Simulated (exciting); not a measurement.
Two BSE runs for the Ag L₃ edge of AgI, space group P2_1/m. Run A: exciting, all-electron LAPW+lo, LDA, exchange and screened direct term (singlet BSE), 3×3×2 shifted k points, 39 conduction bands, |G+q| up to 3 bohr⁻¹ (2 in the exchange term), full RPA screening with nempty = 72, Lorentzian half width 1.2 eV. Run B differs in one setting: k mesh, kernel cutoff, basis, band set, screening or width.

Energy from the Kohn–Sham onset, core level to the lowest empty state found on the meshes used; one zero for both, scaled to A's maximum:

```tsv
E (eV)	A	B
-9.0	0.02	0.02
-8.5	0.02	0.02
-8.0	0.03	0.02
-7.5	0.03	0.02
-7.0	0.03	0.03
-6.5	0.03	0.03
-6.0	0.03	0.03
-5.5	0.04	0.03
-5.0	0.04	0.04
-4.5	0.05	0.04
-4.0	0.05	0.05
-3.5	0.06	0.05
-3.0	0.07	0.06
-2.5	0.08	0.07
-2.0	0.09	0.09
-1.5	0.11	0.11
-1.0	0.14	0.13
-0.5	0.19	0.18
0.0	0.25	0.23
0.5	0.30	0.28
1.0	0.35	0.33
1.5	0.39	0.37
2.0	0.42	0.40
2.5	0.45	0.42
3.0	0.48	0.45
3.5	0.56	0.52
4.0	0.68	0.62
4.5	0.78	0.72
5.0	0.83	0.77
5.5	0.85	0.78
6.0	0.85	0.77
6.5	0.83	0.76
7.0	0.82	0.74
7.5	0.83	0.74
8.0	0.84	0.75
8.5	0.85	0.75
9.0	0.84	0.73
9.5	0.84	0.73
10.0	0.87	0.75
10.5	0.91	0.78
11.0	0.95	0.80
11.5	0.98	0.82
12.0	0.99	0.83
12.5	0.99	0.82
13.0	0.99	0.82
13.5	1.00	0.81
14.0	1.00	0.81
14.5	1.00	0.81
15.0	0.99	0.80
15.5	0.97	0.78
16.0	0.92	0.74
16.5	0.85	0.69
17.0	0.79	0.63
17.5	0.74	0.59
18.0	0.72	0.56
18.5	0.71	0.54
19.0	0.71	0.53
```

Q: Which is the likeliest?

The added local orbitals (Ha) from 0.9 to none. Against run A the r.m.s. difference is 16 %. The highest maximum lies at 11.9 eV (0.83), against 14.5 eV (1.00). The linearised basis grows poor far above its energy parameter. Other settings could leave a like mark; this is the change that was made.

Measured cost of this study's runs, whether or not they are used above (exciting, LDA, LAPW, AgI, 4 atoms), all on 4 MPI ranks of Intel Xeon at 2.50GHz (Skylake/Cascade Lake), shared host:

| run | k-mesh | empty bands | runs | wall time |
| --- | --- | --- | --- | --- |
| SCF | 4×3×3 | – | 2 | 78 to 82 s each |
| core-level BSE | 3×3×2 | 39 | 2 | 16 to 17 min each |

Each time is that of one step. Some steps read the files of earlier runs, which need not all be listed here.

[Banner, clock and machine lines of the logs are left out without a mark of their own.]

[Logs are printed without paths, hosts, clocks, repeated set-up lines and the standing remarks that a program may print on its own settings, such as how far it seeks lower states.]

[Hosts, paths, dates, database ids (printed as entryN), source tags and the programs' standing remarks are cut or masked in the printed files.]
